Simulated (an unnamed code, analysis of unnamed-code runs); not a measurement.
**O_Si (A centre) (0) in a 64-atom cell of Si (Fd-3m)**

One charge state (0) of a substitutional impurity in Si (Fd-3m), run in a cell of 64 host atoms with 1 Si taken out and 1 O put in.

Main program and level: unnamed code; plane-wave PAW DFT, PBE; relaxation and single points of a defect supercell.

**1. Starting point**

The cell holds 64 atoms: 63 Si and 1 O. Its edges and angles: a = 10.940 Å, b = 10.940 Å, c = 10.940 Å, α = 90.0°, β = 90.0°, γ = 90.0°. It derives from Si (space group Fd-3m). Nearest the centre at fractional (0.500, 0.500, 0.500): O57 at 0.00 Å, Si16 at 2.37 Å, Si38 at 2.37 Å, Si23 at 2.37 Å, Si61 at 2.37 Å, Si28 at 3.87 Å, Si19 at 3.87 Å, Si12 at 3.87 Å.

Structure file:

```xyz
64
Lattice="10.9396 0.0000 0.0000 0.0000 10.9396 0.0000 0.0000 0.0000 10.9396" Properties=species:S:1:pos:R:3 pbc="T T T"
Si    0.0000    0.0000    0.0000
Si    0.0000    2.7349    2.7349
Si    2.7349    0.0000    2.7349
Si    2.7349    2.7349    0.0000
Si    1.3675    1.3675    1.3675
Si    1.3675    4.1024    4.1024
Si    4.1024    1.3675    4.1024
Si    4.1024    4.1024    1.3675
Si    0.0000    0.0000    5.4698
Si    0.0000    2.7349    8.2047
Si    2.7349    0.0000    8.2047
Si    2.7349    2.7349    5.4698
Si    1.3675    1.3675    6.8373
Si    1.3675    4.1024    9.5722
Si    4.1024    1.3675    9.5722
Si    4.1024    4.1024    6.8373
Si    0.0000    5.4698    0.0000
Si    0.0000    8.2047    2.7349
Si    2.7349    5.4698    2.7349
Si    2.7349    8.2047    0.0000
Si    1.3675    6.8373    1.3675
Si    1.3675    9.5722    4.1024
Si    4.1024    6.8373    4.1024
Si    4.1024    9.5722    1.3675
Si    0.0000    5.4698    5.4698
Si    0.0000    8.2047    8.2047
Si    2.7349    5.4698    8.2047
Si    2.7349    8.2047    5.4698
Si    1.3675    6.8373    6.8373
Si    1.3675    9.5722    9.5722
Si    4.1024    6.8373    9.5722
Si    4.1024    9.5722    6.8373
Si    5.4698    0.0000    0.0000
Si    5.4698    2.7349    2.7349
Si    8.2047    0.0000    2.7349
Si    8.2047    2.7349    0.0000
Si    6.8373    1.3675    1.3675
Si    6.8373    4.1024    4.1024
Si    9.5722    1.3675    4.1024
Si    9.5722    4.1024    1.3675
Si    5.4698    0.0000    5.4698
Si    5.4698    2.7349    8.2047
Si    8.2047    0.0000    8.2047
Si    8.2047    2.7349    5.4698
Si    6.8373    1.3675    6.8373
Si    6.8373    4.1024    9.5722
Si    9.5722    1.3675    9.5722
Si    9.5722    4.1024    6.8373
Si    5.4698    5.4698    0.0000
Si    5.4698    8.2047    2.7349
Si    8.2047    5.4698    2.7349
Si    8.2047    8.2047    0.0000
Si    6.8373    6.8373    1.3675
Si    6.8373    9.5722    4.1024
Si    9.5722    6.8373    4.1024
Si    9.5722    9.5722    1.3675
O     5.4698    5.4698    5.4698
Si    5.4698    8.2047    8.2047
Si    8.2047    5.4698    8.2047
Si    8.2047    8.2047    5.4698
Si    6.8373    6.8373    6.8373
Si    6.8373    9.5722    9.5722
Si    9.5722    6.8373    9.5722
Si    9.5722    9.5722    6.8373
```

Known beforehand: the electronic dielectric constant, 12.98, and the static one, 12.98, from a response run on this crystal (DFPT, PBE) at that run's own cell.

The cell's shortest repeat is 10.9 Å.

**2. Relaxing the atoms, PBE**

Each atom starts 0.3 Å or so off its site in a random direction: a symmetric start keeps its symmetry, and would miss off-centre moves and Jahn–Teller distortions. Forces are taken at the zone centre alone.

q0.relax_smeared/input.yaml

```yaml
crystal:
  lattice:
    - [5.46982097, 0.0, 0.0]
    - [0.0, 5.46982097, 0.0]
    - [0.0, 0.0, 5.46982097]
  atoms:
    - { symbol: Si, position: [0.0, 0.0, 0.0] }
    - { symbol: Si, position: [0.0, 0.5, 0.5] }
    - { symbol: Si, position: [0.5, 0.0, 0.5] }
    - { symbol: Si, position: [0.5, 0.5, 0.0] }
    - { symbol: Si, position: [0.25, 0.25, 0.25] }
    - { symbol: Si, position: [0.25, 0.75, 0.75] }
    - { symbol: Si, position: [0.75, 0.25, 0.75] }
    - { symbol: Si, position: [0.75, 0.75, 0.25] }
  supercell: [2, 2, 2]
  defects: [{ substitution: { at: 56, symbol: O } }]
basis:
  ecutwfc: 420
  xc_grid: 2
hamiltonian:
  xc: pbe
kpoints:
  mp_grid: { grid: [1, 1, 1] }
scf:
  occupations: { method: fermi_dirac, width: 0.01 }
  max_iter: 80
output:
  forces: true
  charged_corrections: { epsilon: 12.98, static_epsilon: 12.98 }
relax:
  f_tol: 0.01
  max_steps: 80
  random_displacement: { amplitude: 0.3, seed: 3808 }
checkpoint:
  write: "../q0.relax_smeared.run"
  compress: false
  write_wavefunctions: true
  write_every: 100000
```

Command:

```
$ dft run input.yaml --threads 4 --pin off --max-ram 8478MiB --backend cpu --events-out ev --progress --plain --runs-dir out
```

Numbers of over 12 decimals in the logs are rounded to 6 here.

Output:

```text
[... repeated set-up lines and file paths are left out, and long positions are rounded to six places ...]
Engine: dft, aarch64-unknown-linux-gnu
Pseudopotentials: kind: paw
Pseudopotential: Si, paw, valence charge 4, recommended cutoff 420 eV (normal), Si.paw
Pseudopotential: O, paw, valence charge 6, recommended cutoff 420 eV (normal), O.paw
Functional definition: PBE
  parameter kappa = 0.804
  parameter beta = 0.066725
  exchange = pbe_x(kappa = kappa, mu = beta*pi^2/3)
  correlation = pbe_c(beta = beta)
Crystal: 64 atoms, lattice volume = 1309.210 Å³
Basis set: ecut = 420 eV, 25677 PW (Γ), exchange–correlation on 150×150×150 points (8 copies of the dense FFT grid, shifted against one another)
Bands: 193, of which v1, the nominal top of the filled ones, is band 129 counted from 1 (128 counted from 0)
Symmetry: 1 space group operations
k-points: 1
Non-local potential: Si, projectors of the file, l = 0: 2, l = 1: 2, l = 2: 2
Non-local potential: O, projectors of the file, l = 0: 2, l = 1: 2, l = 2: 1
PAW form: soft (Blöchl's): semilocal exchange-correlation on the pseudo side does not see the compensation charge
PAW one-centre angular grid: Si, 110 points (default); XC on 64 Gauss nodes
PAW one-centre angular grid: O, 110 points (default); XC on 64 Gauss nodes
Initial density: superposition of atomic densities (neutral atoms: chi_scale 0, normalization atom), corrected by the library's trained network
Initial wavefunctions: pseudopotential atomic-orbital guess
Functional: x = pbe(κ = 0.804, μ = 0.219515), c = pbe(β = 0.066725)
SCF iter   1: F=—  HF=-40581.703436 eV  |F-HF|=—  |Δ(HF+E_count)|=         —  Δρ=4.43e-3  dr2=6.04e-1  ethr=1.77e-3  ⟨swp⟩=6.0  Hψ=892  notcnv=0  defer=35
preconditioner: auto → Resta (q_TF=auto, 2.081 Å⁻¹)  ε∞=5.8  [insulator: Δε(μ)=0.100 eV  Ē_g=7.517 eV  σ=0.010 eV  W_gap=0.99  n_scr=202 (ndim 8)  ℏωp=16.4 eV  f_vac=0.000  D(μ)=2.71/eV (n_scr^D=6)  ε∞_Penn≈5.8]
SCF iter   2: F=—  HF=-40581.624321 eV  |F-HF|=—  |Δ(HF+E_count)|=   7.91e-2  Δρ=2.48e-3  dr2=1.60e-1  ethr=2.34e-4  ⟨swp⟩=1.0  Hψ=222  notcnv=0  defer=51
SCF iter   3: F=—  HF=-40581.598885 eV  |F-HF|=—  |Δ(HF+E_count)|=   2.54e-2  Δρ=4.10e-4  dr2=3.87e-3  ethr=6.19e-5  ⟨swp⟩=4.0  Hψ=275  notcnv=0  defer=55
SCF iter   4: F=—  HF=-40581.599994 eV  |F-HF|=—  |Δ(HF+E_count)|=   1.11e-3  Δρ=1.30e-4  dr2=5.15e-4  ethr=1.50e-6  ⟨swp⟩=2.0  Hψ=218  notcnv=0  defer=55
SCF iter   5: F=—  HF=-40581.599605 eV  |F-HF|=—  |Δ(HF+E_count)|=   3.89e-4  Δρ=4.39e-5  dr2=8.22e-5  ethr=1.99e-7  ⟨swp⟩=2.0  Hψ=265  notcnv=0  defer=55
SCF iter   6: F=—  HF=-40581.599632 eV  |F-HF|=—  |Δ(HF+E_count)|=   2.67e-5  Δρ=1.71e-5  dr2=1.49e-5  ethr=3.19e-8  ⟨swp⟩=2.0  Hψ=206  notcnv=0  defer=55
SCF iter   7: F=-40581.599635 eV  HF=-40581.599635 eV  |F-HF|=1.94e-7  |Δ(HF+E_count)|=   3.45e-6  Δρ=4.64e-6  dr2=5.98e-7  ethr=9.69e-10  ⟨swp⟩=3.0  Hψ=592  notcnv=0
SCF 1 converged in 7 iterations: F = -40581.599635 eV  dr2 = 5.98e-7
  greatest PAW one-centre occupation: 0.883 electrons in one spin orbital (limit 2), on the O atom at site 56 (counted from 0), in its partial waves of l = 0
relax step   1: F+E_penalty+E_count = -40581.59963531 eV  Δ(F+E_penalty+E_count) = +0.000e0 eV  max|allowed force component| = 9.278e0 eV/Å  Δτ_max = 0.0000 Å  (7 SCF iters, dr2 threshold 2.50e-6 eV, accepted)
[... the SCF cycles and remarks between the steps are left out from here to the last step ...]
relax step   2: F+E_penalty+E_count = -40606.15242193 eV  Δ(F+E_penalty+E_count) = -2.455e1 eV  max|allowed force component| = 2.791e0 eV/Å  Δτ_max = 0.1965 Å  (7 SCF iters, dr2 threshold 1.00e-4 eV, accepted)
relax step   3: F+E_penalty+E_count = -40614.19234369 eV  Δ(F+E_penalty+E_count) = -8.040e0 eV  max|allowed force component| = 9.558e-1 eV/Å  Δτ_max = 0.1950 Å  (6 SCF iters, dr2 threshold 1.00e-4 eV, accepted)
relax step   4: F+E_penalty+E_count = -40615.35520325 eV  Δ(F+E_penalty+E_count) = -1.163e0 eV  max|allowed force component| = 7.991e-1 eV/Å  Δτ_max = 0.1949 Å  (6 SCF iters, dr2 threshold 8.27e-5 eV, accepted)
relax step   5: F+E_penalty+E_count = -40615.58530176 eV  Δ(F+E_penalty+E_count) = -2.301e-1 eV  max|allowed force component| = 8.474e-1 eV/Å  Δτ_max = 0.2000 Å  (6 SCF iters, dr2 threshold 7.49e-5 eV, accepted)
relax step   6: F+E_penalty+E_count = -40615.83443598 eV  Δ(F+E_penalty+E_count) = -2.491e-1 eV  max|allowed force component| = 4.905e-1 eV/Å  Δτ_max = 0.1982 Å  (6 SCF iters, dr2 threshold 1.00e-4 eV, accepted)
relax step   7: F+E_penalty+E_count = -40615.97878880 eV  Δ(F+E_penalty+E_count) = -1.444e-1 eV  max|allowed force component| = 2.350e-1 eV/Å  Δτ_max = 0.1932 Å  (6 SCF iters, dr2 threshold 8.06e-5 eV, accepted)
relax step   8: F+E_penalty+E_count = -40616.01126199 eV  Δ(F+E_penalty+E_count) = -3.247e-2 eV  max|allowed force component| = 2.004e-1 eV/Å  Δτ_max = 0.2000 Å  (7 SCF iters, dr2 threshold 1.27e-5 eV, accepted)
relax step   9: F+E_penalty+E_count = -40616.01767690 eV  Δ(F+E_penalty+E_count) = -6.415e-3 eV  max|allowed force component| = 6.747e-2 eV/Å  Δτ_max = 0.0233 Å  (5 SCF iters, dr2 threshold 9.22e-6 eV, accepted)
relax step  10: F+E_penalty+E_count = -40616.02114553 eV  Δ(F+E_penalty+E_count) = -3.469e-3 eV  max|allowed force component| = 7.467e-3 eV/Å  Δτ_max = 0.0163 Å  (6 SCF iters, dr2 threshold 5.16e-7 eV, accepted)
iter 1 solved again at ethr=6.69e-11 eV; its pass at ethr=3.10e-3 eV (dr2=1.73e-7 eV) is discarded
SCF iter   1: F=—  HF=-40616.021118 eV  |F-HF|=—  |Δ(HF+E_count)|=         —  Δρ=3.05e-6  dr2=1.86e-7  ethr=6.69e-11  ⟨swp⟩=2.0  Hψ=663  notcnv=0  defer=57
SCF iter   2: F=-40616.021146 eV  HF=-40616.021146 eV  |F-HF|=2.50e-8  |Δ(HF+E_count)|=   2.71e-5  Δρ=1.84e-6  dr2=6.31e-8  ethr=3.88e-11  ⟨swp⟩=2.0  Hψ=712  notcnv=0
SCF 11 converged in 2 iterations: F = -40616.021146 eV  dr2 = 6.31e-8
relax step  11: F+E_penalty+E_count = -40616.02114558 eV  Δ(F+E_penalty+E_count) = -4.857e-8 eV  max|allowed force component| = 7.474e-3 eV/Å  Δτ_max = 0.0000 Å  (2 SCF iters, accepted)
NSCF: frozen V_eff on 1 k-points
the band table was solved once a step of the walk had ended and its energy, with any forces and stress, was formed, with the checks that follow a solve (1057 applications of the Hamiltonian). They found nothing against the state; [...]
SCF converged after 2 iterations
Free energy (F): -40616.021146 eV
Harris-Foulkes:  -40616.021146 eV  (|F-HF|=2.50e-8)
Internal energy: -40616.021146 eV  (E = F + TS)
E sigma→0 (E₀):  -40616.021146 eV
Fermi energy:    6.258168 eV
--- Per-component energies (eV) ---
  E_band       = 219.052900
  E_kinetic    = 2713.130070
  E_local      = -2426.218186  (includes V_loc(G=0)·N_el)
  E_nonlocal   = 1672.897009
  E_hartree    = 739.354960
  E_xc         = -3540.446030
  E_vxc        = -3026.065469  (∫ρ·V_xc dr)
  E_paw        = -32464.702723  (= ΣΔE_a)
  E_vpaw       = -193.404381  (= ΣTr[D̂ρ^β])
  E_aug_tail   = 0.002851  (compensation charges beyond the density's cutoff)
  E_ewald      = -7310.039096
  E_smearing   = -0.000000  (= −TS)
  E_closure    = 0.000000  (closes the sum)
  Σ components = -40616.021146   (vs F -40616.021146, Δ=0.00e0)
--- Forces (eV/Å), atoms counted from 1 ---
  atom   1  Si    -0.00015053     0.00057144    -0.00050733
  atom   2  Si    -0.00747327    -0.00627584    -0.00533899
  [... 9 atoms left out ...]
  atom  12  Si     0.00049621     0.00085695     0.00553359
  [... 3 atoms left out ...]
  atom  16  Si    -0.00209040    -0.00066827     0.00079329
  [... 2 atoms left out ...]
  atom  19  Si     0.00163915     0.00519975     0.00388632
  [... 3 atoms left out ...]
  atom  23  Si     0.00230912     0.00368922    -0.00178463
  [... 4 atoms left out ...]
  atom  28  Si    -0.00262485     0.00186119    -0.00226126
  [... 9 atoms left out ...]
  atom  38  Si     0.00049305     0.00095345     0.00303975
  [... 3 atoms left out ...]
  atom  42  Si     0.00123680    -0.00516865     0.00336800
  [... 1 atom left out ...]
  atom  44  Si    -0.00431423    -0.00609992     0.00227110
  [... 12 atoms left out ...]
  atom  57  O      0.00123219    -0.00410273    -0.00271572
  [... 3 atoms left out ...]
  atom  61  Si    -0.00213471     0.00070141     0.00154390
  [... 3 atoms left out ...]
  max |Σ_I F_I| component: 4.15e-5 eV/Å
--- Band table (eV) ---
  k-point 0: bands = ["-14.0778", "-5.8168", "-4.8581", "-4.8315", [... 185 left out ...] "10.3983", "10.6572", "10.6578", "10.6735"]
--- Relaxed structure (11 steps of the walk, 11 accepted, 0 SCFs on fresh bases) ---
  F+E_penalty+E_count = -40616.02114558 eV   max|allowed force component| = 7.474e-3 eV/Å
  atoms:
    - { symbol: Si, position: [0.002939, 0.000190, 0.001040] }
    - { symbol: Si, position: [0.001372, 0.247452, 0.248299] }
    [... 9 atoms left out ...]
    - { symbol: Si, position: [0.251319, 0.250781, 0.498177] }
    [... 3 atoms left out ...]
    - { symbol: Si, position: [0.370022, 0.393934, 0.607285] }
    [... 2 atoms left out ...]
    - { symbol: Si, position: [0.251253, 0.497330, 0.251570] }
    [... 3 atoms left out ...]
    - { symbol: Si, position: [0.369932, 0.606406, 0.394762] }
    [... 4 atoms left out ...]
    - { symbol: Si, position: [0.251286, 0.749587, 0.503810] }
    [... 9 atoms left out ...]
    - { symbol: Si, position: [0.640217, 0.368177, 0.368962] }
    [... 3 atoms left out ...]
    - { symbol: Si, position: [0.500109, 0.263860, 0.737368] }
    [... 1 atom left out ...]
    - { symbol: Si, position: [0.755857, 0.248854, 0.500861] }
    [... 12 atoms left out ...]
    - { symbol: O, position: [0.412027, 0.500384, 0.501212] }
    [... 3 atoms left out ...]
    - { symbol: Si, position: [0.640259, 0.632186, 0.632949] }
    [... 3 atoms left out ...]
```

Run time: 70 s. Hardware: 4 threads of Arm Neoverse V2, shared host; peak memory 1.1 GiB.

The steps of the relaxation:

| step | energy less that of the first step (eV) | largest force component (eV/Å) |
| --- | --- | --- |
| 1 | 0.0000 | 9.2776 |
| 2 | -24.5528 | 2.7908 |
| 3 | -32.5927 | 0.9558 |
| 4 | -33.7556 | 0.7991 |
| 5 | -33.9857 | 0.8474 |
| 6 | -34.2348 | 0.4905 |
| 7 | -34.3792 | 0.2350 |
| 8 | -34.4116 | 0.2004 |
| 9 | -34.4180 | 0.0675 |
| 10 | -34.4215 | 0.0075 |
| 11 | -34.4215 | 0.0075 |

The atoms that moved most (Å, from the sites as typed, ahead of the random displacement, the mean shift of all atoms taken out):

| atom | dx | dy | dz | length |
| --- | --- | --- | --- | --- |
| O57 | -0.985 | 0.002 | 0.002 | 0.985 |
| Si23 | -0.078 | -0.206 | 0.205 | 0.301 |
| Si16 | -0.077 | 0.205 | -0.205 | 0.300 |
| Si50 | -0.022 | -0.150 | 0.150 | 0.213 |
| Si42 | -0.022 | 0.149 | -0.149 | 0.212 |
| Si38 | 0.143 | -0.077 | -0.077 | 0.180 |
| Si61 | 0.144 | 0.076 | 0.076 | 0.180 |
| Si15 | 0.047 | 0.064 | -0.064 | 0.102 |

The largest force component ends at 0.0075 eV/Å, within the tolerance of 0.01 eV/Å. The energy fell by 34.42 eV, counted from the randomly displaced start.

Neighbours of O57 at the end:

| atom | distance (Å) |
| --- | --- |
| Si23 | 1.707 |
| Si16 | 1.707 |
| Si61 | 3.223 |
| Si38 | 3.227 |
| Si28 | 3.244 |
| Si27 | 3.244 |
| Si12 | 3.248 |
| Si19 | 3.249 |

Among the atoms that came to bonding distance: Si16–O57 1.71 Å (from 2.37); Si23–O57 1.71 Å (from 2.37).

(Continued in part 2 of 2.)

[Logs are printed without paths, hosts, clocks, repeated set-up lines and the standing remarks that a program may print on its own settings, such as how far it seeks lower states.]

[Hosts, paths, dates, database ids (printed as entryN), source tags and the programs' standing remarks are cut or masked in the printed files.]

[A defect's name tells the site on which it was built; relaxed atoms can leave that site.]

[For some hosts the program warned that the k-mesh of the response run may be too coarse for force constants and the static dielectric constant; such warnings are not shown here.]
